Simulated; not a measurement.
# Monolayer H-MoTe2, strain +2 %: surface electronic structure

Wanted: the bands by layer, the work function or ionisation potential, and valence spectra of monolayer H-MoTe2, strain +2 %. Spin–orbit coupling is left out of the bands unless a step names it.

Calculated with an electronic-structure code; DFT, PBEsol, plane-wave PAW, scalar-relativistic; PAW set soft_1.

This is a report of a sequence of runs, with most program output left out.

**1. The starting structure**

Symmetry: P6_3/mmc, No. 194, hexagonal system. Conventional cell: a = 3.518 Å, b = 3.518 Å, c = 13.974 Å, α = 90.00°, β = 90.00°, γ = 120.00°. Nearest to Te lie 3 Mo at 2.72 Å. Nearest to Mo lie 6 Te at 2.72 Å. Farther neighbours and most contacts between anions are not listed.

As a file:

```cif
data_structure
_symmetry_space_group_name_H-M 'P 1'
_symmetry_Int_Tables_number 1
_cell_length_a 3.5182
_cell_length_b 3.5182
_cell_length_c 13.9736
_cell_angle_alpha 90.000
_cell_angle_beta 90.000
_cell_angle_gamma 120.000
_cell_volume 149.79
loop_
_atom_site_label
_atom_site_type_symbol
_atom_site_fract_x
_atom_site_fract_y
_atom_site_fract_z
_atom_site_occupancy
Te1 Te 0.66667 0.33333 0.37900 1
Te2 Te 0.33333 0.66667 0.87900 1
Te3 Te 0.66667 0.33333 0.12100 1
Te4 Te 0.33333 0.66667 0.62100 1
Mo5 Mo 0.66667 0.33333 0.75000 1
Mo6 Mo 0.33333 0.66667 0.25000 1
```

**2. The crystal that the slab is cut from**

The crystal itself, as given and without relaxation, is the reference for what the surface changes.

File input.yaml:

```yaml
crystal:
  lattice:
    - [3.5182, 0.0, 0.0]
    - [-1.7591, 3.0468505756, 0.0]
    - [0.0, 0.0, 13.9736]
  atoms:
    - { symbol: Te, position: [0.6666666667, 0.3333333333, 0.379] }
    - { symbol: Te, position: [0.3333333333, 0.6666666667, 0.879] }
    - { symbol: Te, position: [0.6666666667, 0.3333333333, 0.121] }
    - { symbol: Te, position: [0.3333333333, 0.6666666667, 0.621] }
    - { symbol: Mo, position: [0.6666666667, 0.3333333333, 0.75] }
    - { symbol: Mo, position: [0.3333333333, 0.6666666667, 0.25] }
kpoints:
  mp_grid: { grid: [12, 12, 2] }
scf:
  occupations: { method: fermi_dirac, width: 0.02 }
  n_extra_bands: 12
hamiltonian:
  xc: pbesol
  pseudopotentials: { kind: paw, paw: { folder: soft_1 }, xc_functional: pbe }
output:
  forces: true
  stress: true
  dos:
    projected: true
    de: 0.05
    e_range: [-30, 12]
    nscf_kmesh: { grid: [12, 12, 4] }
```

Launch:

```console
> dft run input.yaml --threads 4 --pin off --max-ram 11264MiB --backend cpu --events-out ev --progress --plain --runs-dir out
```

Run time: 17 s. Hardware: 4 threads of Intel Xeon at 2.70GHz, shared host; peak memory 0.66 GiB; 54 s of CPU time.

Numbers from this step:

- free energy: -37403.1266 eV
- Fermi energy: 12.66 eV
- symmetry operations: 24
- pressure: -1.101 GPa
- gap on the k-mesh: 0.7373 eV
- zero of energy: valence-band maximum
- share of occupied states in no projected shell: 0.0114 of the occupied states in the window

This run's widths, added to any smearing of the DOS itself: Gaussian 0.15 eV, Lorentzian 0.1 eV plus 0.03 an eV of depth. Intensity against binding energy, zero at the valence-band maximum; values in % of the maximum within 13 eV:

| binding energy (eV) | 21.2 eV | 100 eV | 1486.7 eV | 5414.7 eV |
| --- | --- | --- | --- | --- |
| -1.0 | 1.16 | 1.17 | 1.20 | 0.888 |
| -0.5 | 2.13 | 2.03 | 2.12 | 1.50 |
| 0.0 | 11.6 | 10.6 | 11.2 | 7.62 |
| 0.5 | 91.2 | 76.0 | 82.9 | 50.6 |
| 1.0 | 69.5 | 58.9 | 63.9 | 39.7 |
| 1.5 | 98.5 | 93.5 | 98.7 | 70.3 |
| 2.0 | 70.7 | 69.5 | 72.5 | 53.2 |
| 2.5 | 70.9 | 68.0 | 71.4 | 51.1 |
| 3.0 | 50.6 | 57.6 | 57.8 | 48.3 |
| 3.5 | 52.5 | 65.8 | 64.5 | 57.7 |
| 4.0 | 29.5 | 38.1 | 37.2 | 34.2 |
| 4.5 | 41.1 | 51.5 | 51.2 | 46.5 |
| 5.0 | 39.9 | 53.4 | 52.1 | 49.2 |
| 5.5 | 15.8 | 23.4 | 22.2 | 22.2 |
| 6.0 | 3.40 | 5.11 | 4.80 | 4.79 |
| 6.5 | 1.42 | 2.35 | 2.12 | 2.19 |
| 7.0 | 0.903 | 1.78 | 1.52 | 1.67 |
| 7.5 | 0.669 | 1.67 | 1.34 | 1.59 |
| 8.0 | 0.554 | 1.83 | 1.38 | 1.76 |
| 8.5 | 0.515 | 2.29 | 1.64 | 2.24 |
| 9.0 | 0.563 | 3.34 | 2.30 | 3.29 |
| 9.5 | 0.810 | 5.97 | 4.01 | 5.92 |
| 10.0 | 2.05 | 16.3 | 10.8 | 16.2 |
| 10.5 | 9.66 | 77.4 | 51.2 | 76.8 |
| 11.0 | 8.13 | 92.5 | 60.3 | 92.9 |
| 11.5 | - | 63.2 | 40.7 | 63.9 |
| 12.0 | - | 38.1 | 24.1 | 38.5 |
| 12.5 | - | 21.9 | 13.7 | 22.0 |
| 13.0 | - | 9.92 | 6.19 | 9.89 |
| 13.5 | - | 3.63 | 2.32 | 3.62 |
| 14.0 | - | 2.06 | 1.34 | 2.05 |
| 14.5 | - | - | - | - |

Recipe: projected DOS times atomic cross section and asymmetry factor (unpolarised light, 54.7° from the beam), occupied states only, Fermi edge at 77 K, a Lorentzian width of 0.1 eV growing by 0.03 eV per eV of binding energy, and a resolution of 0.15 eV. Curves are cut 10 eV under the photon energy, above any shell that the free atom's threshold puts out of reach, or at the lower edge of the window: 11.2 eV at 21.2 eV, 14.5 eV at 100 eV, 14.5 eV at 1486.7 eV and 14.5 eV at 5414.7 eV. Matrix elements of the solid and inelastic losses aren't modelled, nor non-dipole terms, which matter above 3 keV.

Share of each shell in the spectrum's area (%), by photon energy:

| shell | 21.2 eV | 100 eV | 1486.7 eV | 5414.7 eV |
| --- | --- | --- | --- | --- |
| Te 5s | 0.2 | 34.3 | 23.6 | 41.0 |
| Te 5p | 28.2 | 36.4 | 38.8 | 47.5 |
| Mo 5s | 0.0 | 1.9 | 1.0 | 1.6 |
| Mo 4d | 71.5 | 26.6 | 36.2 | 9.6 |

**3. Relaxing the atoms**

System of this step: Te2Mo. The cell holds 3 atoms: 2 Te and 1 Mo. Cell: a = 3.589 Å, b = 3.589 Å, c = 18.605 Å, α = 90.0°, β = 90.0°, γ = 120.0°. It derives from Te2Mo. How the cell was made: sheets cut from a layered crystal; 1 sheet; biaxial strain (%): 2. Regions: L1, 1 atom (1 Te); L2, 1 atom (1 Mo); L3, 1 atom (1 Te). Vacuum lies along c.

Levels and vacuum steps follow bond lengths, so the atoms are relaxed first. A dispersion term is on.

File input.yaml:

```yaml
crystal:
  lattice:
    - [3.588564, 0.0, 0.0]
    - [-1.794282, 3.1077875875, 0.0]
    - [0.0, 0.0, 18.6051888]
  atoms:
    - { symbol: Te, position: [0.666666667, 0.333333333, 0.596886649] }
    - { symbol: Mo, position: [0.333333333, 0.666666667, 0.5] }
    - { symbol: Te, position: [0.666666667, 0.333333333, 0.403113351] }
kpoints:
  mp_grid: { grid: [6, 6, 1] }
scf:
  occupations: { method: fermi_dirac, width: 0.02 }
  n_extra_bands: 8
hamiltonian:
  xc: pbesol
  pseudopotentials: { kind: paw, paw: { folder: soft_1 }, xc_functional: pbe }
  dispersion: d3bj
output:
  forces: true
  write_potential: true
  volumetric_format: []
relax:
  f_tol: 0.03
  max_steps: 45
```

Wall time 7.7 s (4 threads); peak memory 0.52 GiB.

Step by step:

| step | energy less that of the first step (eV) | largest force component (eV/Å) |
| --- | --- | --- |
| 1 | 0.0000 | 0.5506 |
| 2 | 0.1720 | 1.8473 |
| 3 | -0.0225 | 0.0654 |
| 4 | -0.0228 | 0.0045 |

Relaxation step 2 was tried and not accepted.

The run keeps the 12 symmetry operations that it works with, so distortions that break them were not tested.

The atoms that moved most (Å):

| atom | dx | dy | dz | length |
| --- | --- | --- | --- | --- |
| Te1 | 0.000 | 0.000 | -0.041 | 0.041 |
| Te3 | 0.000 | 0.000 | 0.041 | 0.041 |

The relaxed structure:

```xyz
3
Lattice="3.5886 0.0000 0.0000 -1.7943 3.1078 0.0000 0.0000 0.0000 18.6052" Properties=species:S:1:pos:R:3
Te    1.7943    1.0359   11.0642
Mo    0.0000    2.0719    9.3026
Te    1.7943    1.0359    7.5409
```

A gap read on the k-mesh alone can miss the band edges.

Numbers from this step:

| Property | Result |
| --- | --- |
| free energy | -18702.4315 eV |
| Fermi energy | 1.619 eV |
| symmetry operations | 12 |
| gap on the k-mesh | 0.9645 eV |
| ionisation potential, upper face | 5.063 eV |
| upper vacuum level less the lowest empty level (Kohn–Sham affinity) | 4.098 eV |
| ionisation potential, lower face | 5.063 eV |

The relaxation ends 7.6 meV an atom lower, with a largest force component of 0.0045 eV/Å.

**4. Bands by layer**

The main run: bands along the zone's path, the projected DOS and the planar potential.

File input.yaml:

```yaml
crystal:
  lattice:
    - [3.5885640002, 0.0, 0.0]
    - [-1.7942820001, 3.1077875873, 0.0]
    - [0.0, 0.0, 18.6051888]
  atoms:
    - { symbol: Te, position: [0.6666666667, 0.3333333333, 0.5946861592] }
    - { symbol: Mo, position: [0.3333333333, 0.6666666667, 0.5] }
    - { symbol: Te, position: [0.6666666667, 0.3333333333, 0.4053138408] }
kpoints:
  mp_grid: { grid: [12, 12, 1] }
scf:
  occupations: { method: fermi_dirac, width: 0.02 }
  n_extra_bands: 8
hamiltonian:
  xc: pbesol
  pseudopotentials: { kind: paw, paw: { folder: soft_1 }, xc_functional: pbe }
output:
  forces: true
  write_potential: true
  volumetric_format: []
  dos:
    projected: true
    de: 0.05
    e_range: [-30, 12]
    method: { smearing: { sigma: 0.12, scheme: gaussian } }
  eigenstates:
    kpoints:
      - [0.33333333, 0.33333333, 0.0]
      - [0.31666667, 0.31666667, 0.0]
      - [0.3, 0.3, 0.0]
      - [0.28333333, 0.28333333, 0.0]
      - [0.26666667, 0.26666667, 0.0]
      - [0.25, 0.25, 0.0]
      # [... 40 more points ...]
      - [0.36666667, 0.26666667, 0.0]
      - [0.35, 0.3, 0.0]
    e_range: [-8.0, 6.0]
    unfold:
      supercell_matrix: [[1, 0, 0], [0, 1, 0], [0, 0, 1]]
      layers:
        axis: 3
        edges: [0.19032, 0.428985, 0.467751, 0.532249, 0.571014, 0.809679]
```

Run time: 14 s. Hardware: 4 threads; peak memory 0.62 GiB; 52 s of CPU time.

This step gave:

```
free energy                                                         : -18701.4310 eV
Fermi energy                                                        : 1.620 eV
gap on the k-mesh                                                   : 0.9666 eV
share of occupied states in no projected shell                      : 0.0112 of the occupied states in the window
upper vacuum level less the lowest empty level (Kohn–Sham affinity) : 4.096 eV
```

A(k,E), total over k along the path and E. Zero: valence-band maximum.

Ten even steps from '_' (0.01 eV⁻¹) to '@' (4.74 eV⁻¹), each cell a mean:
```
------..________________..______________....==++==::..------
______::::--------::..==**==::::------::::--==++**--::______
__________________--%%@@##@@%%++..____..--::..____--..______
====::::::..__..==**==______--**++++==::____________::++====
----====--++**##**::__________..========::::::::::----::::--
__..--==++==--::__________________..::--==++======----::..__
--::__________________________________________________..::--
..________________________________________________________..
::----::::......::--------------::..________::::----------::
______..--++****======++++++====++**++******++==--__________
....----::..::------====++======++==++====------==++--::....
::..____..--::::==++##%%##%%%%++::----::..__......::::..::::
______::--::--====++::______::====..__..::--------::--::____
****##**--::--==--______________::==::____________..::++****
..--::::==**==..__________________..==**==----------------..
--....----..::..____________________....--::____________..--
****++----::..::--::..________::----::--::..----------==****
__________________..::------::..________..--::....::--::____
____________________________________________..::::..________
____________________________________________________________
____________________________________________________________
____________________________________________________________
```
Columns: k along the path (Å⁻¹) from 0 to 2.76; rows upwards: E (eV) from -7.22 to 4.22.

A(k,E), top over k along the path and E. Zero: valence-band maximum.

Ten even steps from '_' (0.00 eV⁻¹) to '@' (1.44 eV⁻¹), each cell a mean:
```
......__________________..______________....====--::........
______..::::::::::::..==**==::::::--::::::::----==::..______
__________________--%%@@%%@@%%++..______::..______::..______
..........______--++==______--++==--::..____________..::::..
::::::....::--++++..__________..------::..______________..::
______..::::::..____________________....::....______________
____________________________________________________________
____________________________________________________________
______________....::..............__________..::::......____
________::======----::::::::::--====------------::__________
__..::--::__..........::--::....::::====----::::--==::::..__
::..____..::....::::----::----::........__________..::....::
______::::..::::::::..________::::..____....::....::::::____
****##++--::--::..______________..--::____________..::++****
..--::::--++--..__________________..--++--::::::::::::::--..
--....::::....______________________....--::____________..--
++++++--::......::..__________..::::..::::..----------==++++
____________________..::::::::..________..::::....::--::____
____________________________________________..::::..________
____________________________________________________________
____________________________________________________________
____________________________________________________________
```
Columns: k along the path (Å⁻¹) from 0 to 2.76; rows upwards: E (eV) from -7.22 to 4.22.

A(k,E), middle over k along the path and E. Zero: valence-band maximum.

Ten even steps from '0' (0.00 eV⁻¹) to '9' (2.05 eV⁻¹), each cell a mean:
```
322100000000000000001133211223
000122221102321111211233422000
000000000244344310012200021000
553211013420002434320000002565
235545675100000044443233455322
124675310000000001235777765410
431000000000000000000000000134
110000000000000000000000000011
454421011222222210000011234444
000124432124442123466544200000
011100133333333454422111221100
110001114589998522210000001011
000111223431012430012222211100
333321122000000023100000001223
011123210000000001232233322210
100111210000000000101000000001
122111122200000122121000000111
000000000022222100000100000000
000000000000000000000000000000
000000000000000000000000000000
000000000000000000000000000000
000000000000000000000000000000
```
Columns: k along the path (Å⁻¹) from 0 to 2.76; rows upwards: E (eV) from -7.22 to 4.22.

Peaks of A(k,E) at the labelled points: for each region the eleven nearest the zero at most, each over 6 % of that point's highest, and the highest may be left out; weight and spread sum the levels within three half widths or 0.3 eV, so near peaks share levels. Peaks of the spectral function, the first 40 of 84 rows:

| point | weight on | E (eV) | A (1/eV) | weight near the peak | rms spread of levels (eV) |
| --- | --- | --- | --- | --- | --- |
| K | total | -4.4 | 4.859 | 2 | 0.08 |
| K | total | -4.24 | 4.891 | 2 | 0.08 |
| K | total | -3.72 | 4.162 | 1 | 0 |
| K | total | -2.9 | 4.99 | 2 | 0.074 |
| K | total | -2.78 | 4.995 | 2 | 0.074 |
| K | total | -1.56 | 4.029 | 1 | 0 |
| K | total | 0 | 4.034 | 1 | 0 |
| K | total | 0.96 | 4.046 | 1 | 0 |
| K | total | 2.08 | 4.15 | 1 | 0 |
| K | total | 2.52 | 4.143 | 1 | 0 |
| K | total | 4.06 | 4.029 | 1 | 0 |
| K | top | -4.4 | 1.24 | 0.551 | 0.08 |
| K | top | -4.24 | 1.446 | 0.551 | 0.08 |
| K | top | -3.72 | 1.156 | 0.277 | 0 |
| K | top | -2.9 | 1.36 | 0.627 | 0.072 |
| K | top | -2.78 | 1.768 | 0.627 | 0.072 |
| K | top | -1.56 | 0.98 | 0.243 | 0 |
| K | top | 0 | 0.319 | 0.078 | 0 |
| K | top | 0.96 | 0.119 | 0.027 | 0 |
| K | top | 2.08 | 0.914 | 0.226 | 0 |
| K | top | 2.52 | 0.374 | 0.085 | 0 |
| K | top | 4.06 | 0.555 | 0.136 | 0 |
| K | middle | -4.4 | 0.75 | 0.241 | 0.073 |
| K | middle | -3.72 | 0.715 | 0.172 | 0 |
| K | middle | -2.92 | 1.515 | 0.403 | 0.04 |
| K | middle | -1.56 | 0.992 | 0.245 | 0 |
| K | middle | 0 | 2.888 | 0.72 | 0 |
| K | middle | 0.96 | 2.582 | 0.64 | 0 |
| K | middle | 2.08 | 1.583 | 0.37 | 0 |
| K | middle | 2.52 | 2.755 | 0.676 | 0 |
| K | middle | 4.06 | 1.589 | 0.394 | 0 |
| Γ | total | -4.86 | 3.969 | 1 | 0 |
| Γ | total | -1.78 | 8.26 | 2 | 0 |
| Γ | total | -1.44 | 4.634 | 1 | 0 |
| Γ | total | -0.96 | 8.172 | 2 | 0 |
| Γ | total | -0.24 | 4.111 | 1 | 0 |
| Γ | total | 3.02 | 8.369 | 2 | 0 |
| Γ | total | 3.34 | 8.418 | 2 | 0 |
| Γ | top | -4.86 | 0.887 | 0.224 | 0 |
| Γ | top | -1.78 | 0.681 | 0.151 | 0 |

(Part 1 of 2 ends here.)

[Logs are printed without paths, hosts, clocks, repeated set-up lines and the standing remarks that a program may print on its own settings, such as how far it seeks lower states.]

[Hosts, paths, dates, database ids (printed as entryN), source tags and the programs' standing remarks are cut or masked in the printed files.]

[Maps of the electrostatic potential energy from the program leave out the sawtooth potential of an applied field or a dipole correction, so their vacuum need not be flat; work functions include it.]
